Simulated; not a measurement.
# Optical response of a layer of SiSe2 (model structure)

Aim: how much light one layer of SiSe2 (model structure) absorbs, and at which energies. The structure is a model built here, which may or may not match a known phase.

Program: an electronic-structure code. Level of theory: DFT, PBE, plane-wave PAW, default files, scalar-relativistic, independent-particle optical response without local fields. Results are calculated unless marked as measured.

Report form: the programs' logs are mostly left out.

## (1) Set-up

The cell holds 3 atoms: 2 Se and 1 Si. Its edges and angles: a = 3.558 Å, b = 3.558 Å, c = 29.505 Å, α = 90.0°, β = 90.0°, γ = 120.0°. All Sn replaced by Si in a single layer of SnSe2. Vacuum lies along c. The height across the vacuum is the one that the program set for its solve, not the one typed.

## (2) Relaxation

Spectra hang on bond lengths, so the cell is first brought to its minimum.

This step: DFT, PBE, plane-wave PAW, default files, scalar-relativistic, relaxation.

input.yaml reads:

```yaml
crystal:
  lattice:
    - [3.55760369, 0.0, 0.0]
    - [-1.77880185, 3.08097517, 0.0]
    - [0.0, 0.0, 19.055728]
  atoms:
    - { symbol: Se, position: [0.33333333, 0.66666667, 0.42515242] }
    - { symbol: Se, position: [0.66666667, 0.33333333, 0.57484758] }
    - { symbol: Si, position: [0.0, 0.0, 0.5] }
  periodic: [true, true, false]
kpoints:
  mp_grid: { grid: [7, 7, 1] }
scf:
  occupations: { method: fermi_dirac, width: 0.05 }
hamiltonian:
  xc: pbe
  pseudopotentials: { kind: paw }
output:
  forces: true
  stress: true
relax:
  f_tol: 0.02
  max_steps: 50
  cell: {}
```

The run is started by

```
> dft run input.yaml --threads 4 --pin off --max-ram 8192MiB --backend cpu --events-out ev --progress --plain --runs-dir out
```

It took 2.5 s on 4 threads of AMD EPYC 9R45, shared host; peak memory 0.65 GiB.

With the open boundary the program solves in a cell lengthened to 29.5 Å along the normal; volumes below are of that cell.

Relaxation path:

```tsv
step	energy less that of the first step (eV)	largest force component (eV/Å)	volume (Å³)
1	0.0000	0.0109	323.40
2	-0.0080	0.2705	313.86
3	0.0169	0.5774	308.80
4	-0.0138	0.0076	315.06
5	-0.0138	0.0004	314.76
6*	-0.0137	0.0004	314.76
```

Relaxation steps marked * repeat the geometry before them on a plane-wave basis chosen anew for their cell, so energy and pressure can jump there. Relaxation step 3 was tried and not accepted.

The run keeps the 12 symmetry operations that it works with, so distortions that break them were not tested.

```tsv
cell as run	before	after	change
a (Å)	3.558	3.510	-1.3 %
b (Å)	3.558	3.510	-1.3 %
```

Final coordinates:

```
Se Si
1.0
     3.50973    0.00000    0.00000
    -1.75486    3.03951    0.00000
     0.00000    0.00000   29.50510
Se Si
2 1
Direct
  0.33333 0.66667 0.27427
  0.66667 0.33333 0.37157
  0.00000 0.00000 0.32292
```

The relaxation ends with a largest force component of 3.8e-4 eV/Å.

## (3) Ground state and bands

The self-consistent density comes first; it also tells whether there is a gap, which decides the occupations and the need for a Drude term.

This step: DFT, PBE, plane-wave PAW, default files, scalar-relativistic, ground state.

The cell differs from the one that the last finished run ended in (c 29.505 → 17.870 Å).

input.yaml reads:

```yaml
crystal:
  lattice:
    - [3.5097255628, 2.8e-09, 0.0]
    - [-1.7548627838, 3.0395114962, 0.0]
    - [0.0, 0.0, 17.87]
  atoms:
    - { symbol: Se, position: [0.3333333333, 0.6666666667, 0.4196739665] }
    - { symbol: Se, position: [0.6666666667, 0.3333333333, 0.5803260335] }
    - { symbol: Si, position: [0.0, 0.0, 0.5] }
kpoints:
  mp_grid: { grid: [7, 7, 1] }
  band_path:
    path:
      - [0.0, 0.0, 0.0]
      - [0.5, 0.0, 0.0]
      - [0.33333333, 0.33333333, 0.0]
      - [0.0, 0.0, 0.0]
    npoints: 20
scf:
  occupations: { method: fermi_dirac, width: 0.05 }
  n_extra_bands: 7
hamiltonian:
  xc: pbe
  pseudopotentials: { kind: paw }
output:
  forces: true
  stress: true
  populations: true
  write_bands: true
  write_density: true
  write_potential: true
  elf: true
  volumetric_format: npy
```

Wall time 0.84 s (4 threads); peak memory 0.55 GiB; 2.8 s of CPU time.

Numbers from this step:

```
free energy                  : -11574.9558 eV
Fermi energy                 : -0.7328 eV
gap by band count            : 0.6128 eV
electrons                    : 36
symmetry operations          : 12
gap on the path              : 0.4836 eV
least direct gap on the path : 1.090 eV
```

There is a gap, 0.48 eV on the path, so no carriers' term is needed.

Electronic bands along the path, in eV, zero at the Fermi level; v1 is the highest filled band, c1 the lowest empty one:

```tsv
point	v4	v3	v2	v1	c1	c2	c3	c4
Γ	-0.83	-0.83	-0.64	-0.64	1.92	3.17	4.02	4.02
halfway	-2.86	-2.45	-1.43	-0.48	1.61	4.15	5.12	5.17
M	-3.21	-3.12	-1.46	-0.92	0.17	3.92	4.60	5.23
halfway	-4.41	-3.50	-1.63	-1.34	1.42	4.75	5.16	5.61
K	-5.02	-4.59	-1.52	-1.52	1.74	5.21	5.21	6.24
halfway	-4.03	-2.20	-1.72	-0.99	2.36	4.19	5.27	5.39
Γ	-0.83	-0.83	-0.64	-0.64	1.92	3.17	4.02	4.02
```

Valence density in the ca plane at fractional y = 0.000, with atoms of Si within 0.2 Å of it. It is the smooth field of the valence electrons, not physical close to the nuclei.

Ten even steps from '0' (0.00 e/Å³) to '9' (0.45 e/Å³), each cell a mean:
```
00000000000000000125753663100000000000000000
00000000000000001246777875310000000000000000
00000000000000002477655677631000000000000000
00000000000000013699643589852000000000000000
00000000000000013688644579741000000000000000
00000000000000001356766776421000000000000000
00000000000000000135776864210000000000000000
00000000000000000125732563100000000000000000
```
Atoms in or near the plane, at fractional coordinates: Si at (0.50, 0.00).

Electrostatic potential energy in the ca plane at fractional y = 0.000, with atoms of Si within 0.2 Å of it. With pseudopotentials it is smooth inside the atoms' cores, unlike the true potential.

Values in eV, 5 rows by 16 columns, each cell a mean:
```
  5   5   5   5   5   4   2 -14 -17   1   4   5   5   5   5   5
  5   5   5   5   5   4  -1  -3  -4  -2   3   5   5   5   5   5
  5   5   5   5   5   4  -4  -2  -1  -5   3   5   5   5   5   5
  5   5   5   5   5   4   1  -6  -8   0   4   5   5   5   5   5
  5   5   5   5   5   4   2 -15 -18   1   4   5   5   5   5   5
```
Atoms in or near the plane, at fractional coordinates: Si at (0.50, 0.00).

## (4) Spectrum

With the density converged, the vertical transitions are summed over the zone.

This step: DFT, PBE, plane-wave PAW, default files, scalar-relativistic, independent-particle optical response without local fields.

input.yaml, the sections that differ from step 3:

```yaml
kpoints:
  mp_grid: { grid: [7, 7, 1] }
scf:
  occupations: { method: fixed }
output:
  optics:
    e_range: [0, 15]
    de: 0.05
    sigma: 0.2
    nscf_kmesh: { grid: [18, 18, 1] }
    bands: { spectra_wanted_up_to: 15 }
# crystal, hamiltonian: as in step 3
```

Run time: 7.6 s. Hardware: 4 threads; peak memory 1.1 GiB.

Read-outs, printed or worked out from the files:

* static polarisability along x: 5.182 Å
* onset (0.5 % absorbance, or the direct gap if higher): 1.383 eV
* strongest absorbance peak: 4.943 eV
* peak absorbance: 23.83 %
* least direct gap on the mesh: 1.089 eV
* bands summed: 59
* spectra valid up to: 20.80 eV
* program's estimate of the k-sum error in Im epsilon: 0.07 %
* electrons in the f-sum: 15.64

The absorbance of the free sheet, E ∥ x or y has structure finer than the step of the table below, so its rows give means over 0.5 eV, whole bins alone (the curve runs from 0 to 15 eV). Peaks (eV: height): 4.00: 21.8, 4.95: 23.8, 7.75: 12.1.

Absorbance of the free sheet, E ∥ x or y against photon energy; means over each step:

```tsv
photon energy (eV)	absorbance of the free sheet, E ∥ x or y (%)
0.5	5.9e-5
1.0	0.0856
1.5	0.705
2.0	1.56
2.5	2.62
3.0	5.92
3.5	13.2
4.0	20.4
4.5	17.1
5.0	22.3
5.5	18.7
6.0	18.7
6.5	16.3
7.0	12.0
7.5	10.4
8.0	10.8
8.5	9.58
9.0	8.56
9.5	6.63
10.0	4.71
10.5	3.94
11.0	4.48
11.5	4.71
12.0	4.74
12.5	4.23
13.0	3.77
13.5	3.79
14.0	3.88
14.5	3.16
```

The Im polarisability per area, E ∥ x or y has structure finer than the step of the table below, so its rows give means over 0.5 eV, whole bins alone (the curve runs from 0 to 15 eV). Peaks (eV: height): 4.00: 11.2, 4.90: 10.2.

Table of Im polarisability per area, E ∥ x or y by photon energy; means over each step:

```tsv
photon energy (eV)	Im polarisability per area, E ∥ x or y (Å)
0.5	1.3e-4
1.0	0.118
1.5	0.726
2.0	1.24
2.5	1.68
3.0	3.31
3.5	6.95
4.0	10.3
4.5	7.31
5.0	9.23
5.5	6.67
6.0	6.14
6.5	4.76
7.0	3.13
7.5	2.44
8.0	2.41
8.5	1.97
9.0	1.65
9.5	1.18
10.0	0.780
10.5	0.615
11.0	0.671
11.5	0.677
12.0	0.653
12.5	0.556
13.0	0.474
13.5	0.460
14.0	0.454
14.5	0.354
```

Table of Re polarisability per area, E ∥ x or y by photon energy:

```tsv
photon energy (eV)	Re polarisability per area, E ∥ x or y (Å)
0.0	5.18
0.5	5.29
1.0	5.76
1.5	6.21
2.0	6.26
2.5	7.39
3.0	7.78
3.5	9.26
4.0	3.94
4.5	2.36
5.0	-0.342
5.5	-1.53
6.0	-2.31
6.5	-2.62
7.0	-3.51
7.5	-1.86
8.0	-2.49
8.5	-2.11
9.0	-2.20
9.5	-2.14
10.0	-1.81
10.5	-1.47
11.0	-1.18
11.5	-1.14
12.0	-1.09
12.5	-1.10
13.0	-0.982
13.5	-0.923
14.0	-0.891
14.5	-0.917
15.0	-0.839
```

## (5) Static response with local fields

A static field by perturbation theory: the induced potential is included, and the Born charges come with it.

This step: DFT, PBE, plane-wave PAW, default files, scalar-relativistic, static field response by perturbation theory with local fields.

input.yaml, the sections that differ from step 4:

```yaml
crystal:
  lattice:
    - [3.5097255628, 2.8e-09, 0.0]
    - [-1.7548627838, 3.0395114962, 0.0]
    - [0.0, 0.0, 17.87]
  atoms:
    - { symbol: Se, position: [0.3333333333, 0.6666666667, 0.4196739665] }
    - { symbol: Se, position: [0.6666666667, 0.3333333333, 0.5803260335] }
    - { symbol: Si, position: [0.0, 0.0, 0.5] }
  periodic: [true, true, false]
dielectric: {}
# kpoints, scf, hamiltonian: as in step 4
# output: removed
```

The job ended after 16 s (4 threads; peak memory 1.1 GiB; 60 s of CPU time).

Read-outs, printed or worked out from the files:

* static polarisability along x: 4.817 Å

Polarisability per area with local fields (Å):

```
4.82 0.00 0.00
0.00 4.82 0.00
0.00 0.00 0.41
```

Diagonal elements. Born, by row:

```tsv
atom	Z*xx (e)	Z*yy (e)	Z*zz (e)
Se1	-2.183	-2.183	-0.122
Se2	-2.183	-2.183	-0.122
Si3	4.365	4.365	0.244
```

The principal values of the polarisability per area with local fields are 0.41, 4.82 and 4.82 Å.

## (6) Summary of results

```
gap on the path                                                   : 0.484 eV
least direct gap on the path                                      : 1.09 eV
static polarisability along x                                     : 5.18 Å
onset (0.5 % absorbance, or the direct gap if higher)             : 1.38 eV
strongest absorbance peak                                         : 4.94 eV
peak absorbance                                                   : 23.8 %
static polarisability along x (static response with local fields) : 4.82 Å
```

What this shows: At this level (PBE, independent particles) the SiSe2 sheet has a static in-plane polarisability of 5.18 Å (4.82 Å with local fields) and absorbs 1.7 % of green light at normal incidence. The gap is indirect (0.48 eV), so absorption without phonons can begin only at the direct gap of 1.09 eV. In the base run the highest peak of the absorbance is 23.8 % of normally incident light, at 4.94 eV (E ∥ x, up to 15 eV). With local fields and the functional's kernel the static response is 4.82 against 5.18 for independent particles (-7 %). In the base spectrum excitons and phonon-assisted transitions are missing, and so are local fields; PBE gaps are as a rule too small, which pulls the onset down and the polarisability up. In the base run ε includes the program's bounded estimate of what the bands above those summed add. In the base run the cell is 17.9 Å high, and the in-plane polarisability is (ε − 1) times that height over 4π; a run in another cell uses its own height.

[Logs are printed without paths, hosts, clocks, repeated set-up lines and the standing remarks that a program may print on its own settings, such as how far it seeks lower states.]

[Hosts, paths, dates, database ids (printed as entryN), source tags and the programs' standing remarks are cut or masked in the printed files.]
